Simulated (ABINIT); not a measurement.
# LiF (Griceite): a self-consistent loop beyond G0W0, cycle by cycle, part 2 of 5

Aim: iterate the self-energy on LiF (Griceite) and follow the gap from cycle to cycle.

ABINIT 10.8.3; PBE and many-body steps on it, plane waves. Known limits of the many-body steps: not at the basis limit.

So far. Step 4 (G0W0): The gap on the mesh goes from 9.11 eV to 13.32 eV, a correction of +4.21 eV. Step 5 (QSGW, cycle 1): Against G0W0 in ABINIT (6×6×6 mesh, 80 bands, screening to 217.7 eV, Godby-Needs plasmon pole), the gap moves by +0.740 eV.

**6. Screening, 6×6×6 mesh, 80 bands, screening to 217.7 eV**

This step: RPA screening on PBE, plane waves, norm-conserving pseudopotentials.

File run.abi:

```
acell 3*1.0 Angstrom
rprim 
  -0.000000000000 2.014000000000 2.014000000000
  2.014000000000 -0.000000000000 2.014000000000
  2.014000000000 2.014000000000 -0.000000000000
ntypat 2
znucl 3 9
natom 2
typat 1 2
xred 
  0.000000000000 0.000000000000 0.000000000000
  0.500000000000 0.500000000000 0.500000000000
pp_dirpath "pseudos"
pseudos "Li.upf, F.upf"
ecut 36
ngkpt 6 6 6
nshiftk 1
shiftk 0 0 0
kptopt 1
chksymbreak 0
istwfk *1
occopt 1
irdwfk 1
optdriver 3
nband 80
ecuteps 8
inclvkb 2
awtr 1
symchi 1
gwcalctyp 28
mbpt_sciss 5.525 eV
nqptdm 1
qptdm 
  0 0 0
indata_prefix "in"
outdata_prefix "out"
tmpdata_prefix "tmp"
```

Run with:

```
$ OMP_NUM_THREADS=1 mpirun -n 4 abinit run.abi > log
```

What it wrote:

```text
.Version 10.8.3 of ABINIT. v10.8.2 released Aug 2026.

 Symmetries : space group Fm -3 m (#225); Bravais cF (face-center cubic)
[... echo of the input left out ...]
== DATASET  1 ==================================================================
-   mpi_nproc: 4, omp_nthreads: 1 (-1 if OMP is not activated)

--- !DatasetInfo
iteration_state: {dtset: 1, }
dimensions: {natom: 2, nkpt: 16, mband: 80, nsppol: 1, nspinor: 1, nspden: 1, mpw: 1158, }
cutoff_energies: {ecut:  36.0, pawecutdg:  -1.0, }
electrons: {nelect:   1.00000000E+01, charge:   0.00000000E+00, occopt:   1.00000000E+00, tsmear:   1.00000000E-02, }

 SCREENING: Calculation of the susceptibility and dielectric matrices

 Based on a program developped by R.W. Godby, V. Olevano, G. Onida, and L. Reining.
 Incorporated in ABINIT by V. Olevano, G.-M. Rignanese, and M. Torrent.
.Using double precision arithmetic ; gwpc =  8

[... cell and pseudopotentials left out ...]
--------------------------------------------------------------------------------

 ==== K-mesh for the wavefunctions ====
 Number of points in the irreducible wedge :    16
[... list of points left out ...]
 Together with 48 symmetry operations and time-reversal symmetry
 yields   216 points in the full Brillouin Zone.

 ==== Q-mesh for the screening function ====
 Number of points in the irreducible wedge :    16
[... list of points left out ...]
 Together with 48 symmetry operations and time-reversal symmetry
 yields   216 points in the full Brillouin Zone.

 setmesh: FFT mesh size selected  =    24x   24x   24
          total number of points  =        13824

 vcoul_init : cutoff-mode = AUXILIARY_FUNCTION
 q-points for optical limit:   1
     1)      0.000010    0.000020    0.000030

 Dielectric matrix will be calculated only for some
 selected q points provided by the user through the input variables
 nqptdm and qptdm

- screening: taking advantage of time-reversal symmetry
- Maximum band index for partially occupied states nbvw = 5
- Remaining bands to be divided among processors   nbcw = 75
- Number of bands treated by each node ~18

 rdqps: reading QP wavefunctions of the previous step
        looking for file in_QPS
 file not found, 1st iteration initialized with KS eigenelements

 screening : performing a first self-consistency
 update of the energies in W by a scissor operator
 applying a scissor operator of [eV] :   5.525

 Number of electrons calculated from density =   10.0000; Expected =   10.0000
 average of density, n =  0.090697
 r_s =    1.3807
 omega_plasma =   29.0505 [eV]

 calculating chi0 at frequencies [eV] :
  1    0.000000E+00    0.000000E+00
  2    0.000000E+00    2.905047E+01

--------------------------------------------------------------------------------
  q-point number  1        q = ( 0.000000, 0.000000, 0.000000) [r.l.u.]
--------------------------------------------------------------------------------
[... chi0 elements left out ...]
 For q-point:  0.000010 0.000020 0.000030
  dielectric constant =   1.7413
  dielectric constant without local fields =   1.8160

  Average fulfillment of the sum rule on Im[epsilon] for q-point    1 :     82.55  [%]
[... wings left out ...]
== END DATASET(S) ==============================================================
================================================================================

 -outvars: echo values of variables after computation  --------
           etotal      0.0000000000E+00
            nband          80
             nkpt          16
          spgroup         225
 [... the other variables as echoed above ...]

 Calculation completed.
```

Run time: 4.9 s. Hardware: 4 MPI ranks of Intel Xeon Platinum 8175M at 2.50GHz (Skylake/Cascade Lake), shared host; peak memory 0.4 GiB.

This step gave:

```yaml
eps_infinity_with_local_fields_on_this_mesh_along_the_program_s_q_direction: 1.741
the_same_without_local_fields: 1.816
plasma_frequency: 29.05 eV
plane_waves_in_the_screening_matrix: 113
```

This screening uses the functional's bands under a rigid shift, the mean opening of the cycle before.

**7. Screening, 6×6×6 mesh, 80 bands, screening to 217.7 eV**

This step: RPA screening on PBE from quasiparticle energies and orbitals, plane waves, norm-conserving pseudopotentials.

run.abi, as its differences from that of step 6:

```diff
@@ -29,7 +29,21 @@
 symchi 1
+irdqps 1
 gwcalctyp 28
-mbpt_sciss 5.525 eV
-nqptdm 1
+nqptdm 15
 qptdm 
-  0 0 0
+  0.1666666667 0.0000000000 0.0000000000
+  0.3333333333 0.0000000000 0.0000000000
+  0.5000000000 0.0000000000 0.0000000000
+  0.1666666667 0.1666666667 0.0000000000
+  0.3333333333 0.1666666667 0.0000000000
+  0.5000000000 0.1666666667 0.0000000000
+  -0.3333333333 0.1666666667 0.0000000000
+  -0.1666666667 0.1666666667 0.0000000000
+  0.3333333333 0.3333333333 0.0000000000
+  0.5000000000 0.3333333333 0.0000000000
+  -0.3333333333 0.3333333333 0.0000000000
+  0.5000000000 0.5000000000 0.0000000000
+  0.5000000000 0.3333333333 0.1666666667
+  -0.3333333333 0.3333333333 0.1666666667
+  -0.3333333333 0.5000000000 0.1666666667
 indata_prefix "in"
```

File mrgscr.stdin:

```
2
merged
q0_SCR
out_SCR
1
```

Run with:

```
$ OMP_NUM_THREADS=1 mpirun -n 4 abinit run.abi > log; mrgscr < mrgscr.stdin
```

What it wrote:

```text
.Version 10.8.3 of ABINIT. v10.8.2 released Aug 2026.

 Symmetries : space group Fm -3 m (#225); Bravais cF (face-center cubic)
[... echo of the input left out ...]
== DATASET  1 ==================================================================
-   mpi_nproc: 4, omp_nthreads: 1 (-1 if OMP is not activated)

--- !DatasetInfo
iteration_state: {dtset: 1, }
dimensions: {natom: 2, nkpt: 16, mband: 80, nsppol: 1, nspinor: 1, nspden: 1, mpw: 1158, }
cutoff_energies: {ecut:  36.0, pawecutdg:  -1.0, }
[...]
q-point number  1        q = ( 0.166667, 0.000000, 0.000000) [r.l.u.]
--------------------------------------------------------------------------------
[... chi0 elements left out ...]
  Average fulfillment of the sum rule on Im[epsilon] for q-point    2 :    105.47  [%]

--------------------------------------------------------------------------------
  q-point number  2        q = ( 0.333333, 0.000000, 0.000000) [r.l.u.]
--------------------------------------------------------------------------------
[... chi0 elements left out ...]
  Average fulfillment of the sum rule on Im[epsilon] for q-point    3 :     97.20  [%]

 [... 13 further q-points ...]
```

It took 82 s on 4 MPI ranks; peak memory 0.69 GiB.

Numbers from this step:

```
plasma frequency                    : 29.05 eV
plane waves in the screening matrix : 113
```

This screening reads the quasiparticle levels of the cycle before.

**8. QSGW, cycle 2**

The corrected levels of the last cycle go back in.

This step: QSGW on PBE, plane waves, norm-conserving pseudopotentials.

run.abi, as its differences from that of step 7:

```diff
@@ -23,12 +23,10 @@
 irdwfk 1
-optdriver 3
+optdriver 4
 nband 80
-ecuteps 8
-inclvkb 2
-awtr 1
-symchi 1
-irdqps 1
 gwcalctyp 28
-nqptdm 15
-qptdm 
+ecutsigx 36
+symsigma 0
+nkptgw 16
+kptgw 
+  0.0000000000 0.0000000000 0.0000000000
   0.1666666667 0.0000000000 0.0000000000
@@ -48,2 +46,24 @@
   -0.3333333333 0.5000000000 0.1666666667
+bdgw 
+  1 12
+  1 12
+  1 12
+  1 12
+  1 12
+  1 12
+  1 12
+  1 12
+  1 12
+  1 12
+  1 12
+  1 12
+  1 12
+  1 12
+  1 12
+  1 12
+ecuteps 8
+irdscr 1
+ppmodel 1
+irdqps 1
+rhoqpmix 0.3
 indata_prefix "in"
```

Run with:

```
$ OMP_NUM_THREADS=1 mpirun -n 4 abinit run.abi > log
```

What it wrote:

```text
.Version 10.8.3 of ABINIT. v10.8.2 released Aug 2026.

 Symmetries : space group Fm -3 m (#225); Bravais cF (face-center cubic)
[... echo of the input left out ...]
== DATASET  1 ==================================================================
-   mpi_nproc: 4, omp_nthreads: 1 (-1 if OMP is not activated)

--- !DatasetInfo
iteration_state: {dtset: 1, }
dimensions: {natom: 2, nkpt: 16, mband: 80, nsppol: 1, nspinor: 1, nspden: 1, mpw: 1158, }
cutoff_energies: {ecut:  36.0, pawecutdg:  -1.0, }
[...]
.  kptgw no:  3; Maximum DeltaE = (  -0.851  -0.046) for band index:  2
[...]
.  kptgw no: 15; Maximum DeltaE = (  -0.762  -0.035) for band index:  2
.  kptgw no: 16; Maximum DeltaE = (  -0.687  -0.054) for band index:  2

== END DATASET(S) ==============================================================
================================================================================

 -outvars: echo values of variables after computation  --------
           etotal      0.0000000000E+00
            nband          80
             nkpt          16
          spgroup         225
 [... the other variables as echoed above ...]

 Calculation completed.
```

The job ended after 11 min (4 MPI ranks; peak memory 0.82 GiB).

This step gave:

| Property | Result |
| --- | --- |
| quasiparticle gap on the mesh | 14.82 eV |
| gap of the density functional on the mesh | 9.115 eV |
| k of the valence top | 0, 0, 0 |
| k of the conduction bottom | 0, 0, 0 |
| least direct quasiparticle gap on the computed points | 14.82 eV |

Against the cycle before, the gap moves by +0.753 eV.

**9. Screening, 6×6×6 mesh, 80 bands, screening to 217.7 eV**

This step: RPA screening on PBE, plane waves, norm-conserving pseudopotentials.

File run.abi:

```
acell 3*1.0 Angstrom
rprim 
  -0.000000000000 2.014000000000 2.014000000000
  2.014000000000 -0.000000000000 2.014000000000
  2.014000000000 2.014000000000 -0.000000000000
ntypat 2
znucl 3 9
natom 2
typat 1 2
xred 
  0.000000000000 0.000000000000 0.000000000000
  0.500000000000 0.500000000000 0.500000000000
pp_dirpath "pseudos"
pseudos "Li.upf, F.upf"
ecut 36
ngkpt 6 6 6
nshiftk 1
shiftk 0 0 0
kptopt 1
chksymbreak 0
istwfk *1
occopt 1
irdwfk 1
optdriver 3
nband 80
ecuteps 8
inclvkb 2
awtr 1
symchi 1
gwcalctyp 28
mbpt_sciss 6.284 eV
nqptdm 1
qptdm 
  0 0 0
indata_prefix "in"
outdata_prefix "out"
tmpdata_prefix "tmp"
```

What it wrote:

```text
.Version 10.8.3 of ABINIT. v10.8.2 released Aug 2026.

 Symmetries : space group Fm -3 m (#225); Bravais cF (face-center cubic)
[... echo of the input left out ...]
== DATASET  1 ==================================================================
-   mpi_nproc: 4, omp_nthreads: 1 (-1 if OMP is not activated)

--- !DatasetInfo
iteration_state: {dtset: 1, }
dimensions: {natom: 2, nkpt: 16, mband: 80, nsppol: 1, nspinor: 1, nspden: 1, mpw: 1158, }
cutoff_energies: {ecut:  36.0, pawecutdg:  -1.0, }
[...]
[... chi0 elements left out ...]
 For q-point:  0.000010 0.000020 0.000030
  dielectric constant =   1.7191
  dielectric constant without local fields =   1.7906

  Average fulfillment of the sum rule on Im[epsilon] for q-point    1 :     83.41  [%]
[... wings left out ...]
== END DATASET(S) ==============================================================
================================================================================

 -outvars: echo values of variables after computation  --------
           etotal      0.0000000000E+00
            nband          80
             nkpt          16
          spgroup         225
 [... the other variables as echoed above ...]

 Calculation completed.
```

It took 4.9 s on 4 MPI ranks; peak memory 0.4 GiB; 19 s of CPU time.

Numbers from this step:

| Quantity | Value |
| --- | --- |
| ε∞ with local fields, on this mesh, along the program's q direction | 1.719 |
| the same without local fields | 1.791 |
| plasma frequency | 29.05 eV |
| plane waves in the screening matrix | 113 |

This screening uses the functional's bands under a rigid shift, the mean opening of the cycle before.

**10. Screening, 6×6×6 mesh, 80 bands, screening to 217.7 eV**

This step: RPA screening on PBE from quasiparticle energies and orbitals, plane waves, norm-conserving pseudopotentials.

run.abi, as its differences from that of step 9:

```diff
@@ -29,7 +29,21 @@
 symchi 1
+irdqps 1
 gwcalctyp 28
-mbpt_sciss 6.284 eV
-nqptdm 1
+nqptdm 15
 qptdm 
-  0 0 0
+  0.1666666667 0.0000000000 0.0000000000
+  0.3333333333 0.0000000000 0.0000000000
+  0.5000000000 0.0000000000 0.0000000000
+  0.1666666667 0.1666666667 0.0000000000
+  0.3333333333 0.1666666667 0.0000000000
+  0.5000000000 0.1666666667 0.0000000000
+  -0.3333333333 0.1666666667 0.0000000000
+  -0.1666666667 0.1666666667 0.0000000000
+  0.3333333333 0.3333333333 0.0000000000
+  0.5000000000 0.3333333333 0.0000000000
+  -0.3333333333 0.3333333333 0.0000000000
+  0.5000000000 0.5000000000 0.0000000000
+  0.5000000000 0.3333333333 0.1666666667
+  -0.3333333333 0.3333333333 0.1666666667
+  -0.3333333333 0.5000000000 0.1666666667
 indata_prefix "in"
```

mrgscr.stdin is that of step 7.

Run with:

```
$ OMP_NUM_THREADS=1 mpirun -n 4 abinit run.abi > log; mrgscr < mrgscr.stdin
```

What it wrote:

```text
.Version 10.8.3 of ABINIT. v10.8.2 released Aug 2026.

 Symmetries : space group Fm -3 m (#225); Bravais cF (face-center cubic)
[... echo of the input left out ...]
== DATASET  1 ==================================================================
-   mpi_nproc: 4, omp_nthreads: 1 (-1 if OMP is not activated)

--- !DatasetInfo
iteration_state: {dtset: 1, }
dimensions: {natom: 2, nkpt: 16, mband: 80, nsppol: 1, nspinor: 1, nspden: 1, mpw: 1158, }
cutoff_energies: {ecut:  36.0, pawecutdg:  -1.0, }
[...]
q-point number  1        q = ( 0.166667, 0.000000, 0.000000) [r.l.u.]
--------------------------------------------------------------------------------
[... chi0 elements left out ...]
  Average fulfillment of the sum rule on Im[epsilon] for q-point    2 :    106.75  [%]

--------------------------------------------------------------------------------
  q-point number  2        q = ( 0.333333, 0.000000, 0.000000) [r.l.u.]
--------------------------------------------------------------------------------
[... chi0 elements left out ...]
  Average fulfillment of the sum rule on Im[epsilon] for q-point    3 :     98.15  [%]

 [... 13 further q-points ...]
```

The job ended after 82 s (4 MPI ranks; peak memory 0.69 GiB; 5.4 min of CPU time).

Numbers from this step:

* plasma frequency: 29.05 eV
* plane waves in the screening matrix: 113

This screening reads the quasiparticle levels of the cycle before.

**11. QSGW, cycle 3**

This step: QSGW on PBE, plane waves, norm-conserving pseudopotentials.

run.abi, as its differences from that of step 10:

```diff
@@ -23,12 +23,10 @@
 irdwfk 1
-optdriver 3
+optdriver 4
 nband 80
-ecuteps 8
-inclvkb 2
-awtr 1
-symchi 1
-irdqps 1
 gwcalctyp 28
-nqptdm 15
-qptdm 
+ecutsigx 36
+symsigma 0
+nkptgw 16
+kptgw 
+  0.0000000000 0.0000000000 0.0000000000
   0.1666666667 0.0000000000 0.0000000000
@@ -48,2 +46,24 @@
   -0.3333333333 0.5000000000 0.1666666667
+bdgw 
+  1 12
+  1 12
+  1 12
+  1 12
+  1 12
+  1 12
+  1 12
+  1 12
+  1 12
+  1 12
+  1 12
+  1 12
+  1 12
+  1 12
+  1 12
+  1 12
+ecuteps 8
+irdscr 1
+ppmodel 1
+irdqps 1
+rhoqpmix 0.3
 indata_prefix "in"
```

Run with:

```
$ OMP_NUM_THREADS=1 mpirun -n 4 abinit run.abi > log
```

What it wrote:

```text
.Version 10.8.3 of ABINIT. v10.8.2 released Aug 2026.

 Symmetries : space group Fm -3 m (#225); Bravais cF (face-center cubic)
[... echo of the input left out ...]
== DATASET  1 ==================================================================
-   mpi_nproc: 4, omp_nthreads: 1 (-1 if OMP is not activated)

--- !DatasetInfo
iteration_state: {dtset: 1, }
dimensions: {natom: 2, nkpt: 16, mband: 80, nsppol: 1, nspinor: 1, nspden: 1, mpw: 1158, }
cutoff_energies: {ecut:  36.0, pawecutdg:  -1.0, }
[...]
.  kptgw no:  3; Maximum DeltaE = (  -0.329  -0.013) for band index:  2
[...]
.  kptgw no: 15; Maximum DeltaE = (  -0.359  -0.029) for band index:  2
.  kptgw no: 16; Maximum DeltaE = (  -0.392  -0.028) for band index:  2

== END DATASET(S) ==============================================================
================================================================================

 -outvars: echo values of variables after computation  --------
           etotal      0.0000000000E+00
            nband          80
             nkpt          16
          spgroup         225
 [... the other variables as echoed above ...]

 Calculation completed.
```

It took 11 min on 4 MPI ranks; peak memory 0.82 GiB.

This step gave:

- quasiparticle gap on the mesh: 15.16 eV
- gap of the density functional on the mesh: 9.115 eV
- k of the valence top: 0, 0, 0
- k of the conduction bottom: 0, 0, 0
- least direct quasiparticle gap on the computed points: 15.16 eV

Against the cycle before, the gap moves by +0.348 eV.

**12. Screening, 6×6×6 mesh, 80 bands, screening to 217.7 eV**

This step: RPA screening on PBE, plane waves, norm-conserving pseudopotentials.

File run.abi:

```
acell 3*1.0 Angstrom
rprim 
  -0.000000000000 2.014000000000 2.014000000000
  2.014000000000 -0.000000000000 2.014000000000
  2.014000000000 2.014000000000 -0.000000000000
ntypat 2
znucl 3 9
natom 2
typat 1 2
xred 
  0.000000000000 0.000000000000 0.000000000000
  0.500000000000 0.500000000000 0.500000000000
pp_dirpath "pseudos"
pseudos "Li.upf, F.upf"
ecut 36
ngkpt 6 6 6
nshiftk 1
shiftk 0 0 0
kptopt 1
chksymbreak 0
istwfk *1
occopt 1
irdwfk 1
optdriver 3
nband 80
ecuteps 8
inclvkb 2
awtr 1
symchi 1
gwcalctyp 28
mbpt_sciss 6.604 eV
nqptdm 1
qptdm 
  0 0 0
indata_prefix "in"
outdata_prefix "out"
tmpdata_prefix "tmp"
```

What it wrote:

```text
.Version 10.8.3 of ABINIT. v10.8.2 released Aug 2026.

 Symmetries : space group Fm -3 m (#225); Bravais cF (face-center cubic)
[... echo of the input left out ...]
== DATASET  1 ==================================================================
-   mpi_nproc: 4, omp_nthreads: 1 (-1 if OMP is not activated)

--- !DatasetInfo
iteration_state: {dtset: 1, }
dimensions: {natom: 2, nkpt: 16, mband: 80, nsppol: 1, nspinor: 1, nspden: 1, mpw: 1158, }
cutoff_energies: {ecut:  36.0, pawecutdg:  -1.0, }
[...]
[... chi0 elements left out ...]
 For q-point:  0.000010 0.000020 0.000030
  dielectric constant =   1.7102
  dielectric constant without local fields =   1.7804

  Average fulfillment of the sum rule on Im[epsilon] for q-point    1 :     83.77  [%]
[... wings left out ...]
== END DATASET(S) ==============================================================
================================================================================

 -outvars: echo values of variables after computation  --------
           etotal      0.0000000000E+00
            nband          80
             nkpt          16
          spgroup         225
 [... the other variables as echoed above ...]

 Calculation completed.
```

It took 4.9 s on 4 MPI ranks; peak memory 0.4 GiB; 19 s of CPU time.

Numbers from this step:

```
ε∞ with local fields, on this mesh, along the program's q direction : 1.710
the same without local fields                                       : 1.780
plasma frequency                                                    : 29.05 eV
plane waves in the screening matrix                                 : 113
```

This screening uses the functional's bands under a rigid shift, the mean opening of the cycle before.

(Continued in part 3 of 5.)

[Paths, hosts, dates, memory and timing lines, banners, echoed tables and standing remarks are left out of the program output.]

[Logs are printed without paths, hosts, clocks, repeated set-up lines and the standing remarks that a program may print on its own settings, such as how far it seeks lower states.]

[Runs of the session that timed out or met a known fault of the program may be left out.]

[Hosts, paths, dates, database ids (printed as entryN), source tags and the programs' standing remarks are cut or masked in the printed files.]

[G0W0 gaps are taken among the corrected bands and points alone; a level outside them can change the order at an edge.]

[Where the unnamed code stands beside ABINIT at settings called matched, ABINIT's density can come from a denser mesh and the files from another edition; pairs whose starting gaps differed by over 0.03 eV were left out, so agreement reads better than it is.]
